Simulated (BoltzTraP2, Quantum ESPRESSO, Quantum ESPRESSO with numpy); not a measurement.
Records of electronic-structure calculations.

```cif
data_bn
_symmetry_space_group_name_H-M 'Fmm2'
_symmetry_Int_Tables_number 42
_cell_length_a 2.4905
_cell_length_b 6.4950
_cell_length_c 4.3064
_cell_angle_alpha 90.000
_cell_angle_beta 90.000
_cell_angle_gamma 90.000
_cell_volume 69.66
loop_
_atom_site_label
_atom_site_type_symbol
_atom_site_symmetry_multiplicity
_atom_site_Wyckoff_symbol
_atom_site_fract_x
_atom_site_fract_y
_atom_site_fract_z
_atom_site_occupancy
B1 B 4 a 0.50000 0.50000 0.99086 1
N1 N 4 a 0.00000 0.50000 0.15729 1
_calc_subject 'BN: band edges, effective masses and transport'
_calc_method 'DFT LDA, scalar-relativistic, plane waves, PseudoDojo norm-conserving pseudopotentials'
_calc_program 'Quantum ESPRESSO 7.5 and Quantum ESPRESSO with numpy post-processing'
_calc_settings_of_one_run 'cutoff 84 Ry, 10×10×10 k-mesh, fixed occupations, SCF threshold 1.00e-11 Ry'
_calc_cost '8 runs, 3.6 min in all on 4 MPI ranks of Arm Neoverse V2, shared host (the runs of this entry)'
_calc_notes 'Semilocal functionals usually give gaps that are too small, and light masses that are too light along with them.'
_calc_gap '3.245 eV, indirect'
_calc_valence_band_maximum 'k = (-0.63, 0.37, 0.13)'
_calc_conduction_band_minimum 'Y2'
_calc_electron_masses_m '0.212, 0.737, 2.29'
_calc_hole_masses_m '0.652, 0.792, 1.8'
_calc_hole_valleys '2'
```

[Launcher and loader lines and one remark on files are left out of these logs.]

[Logs are printed without paths, hosts, clocks, repeated set-up lines and the standing remarks that a program may print on its own settings, such as how far it seeks lower states.]

[Hosts, paths, dates, database ids (printed as entryN), source tags and the programs' standing remarks are cut or masked in the printed files.]
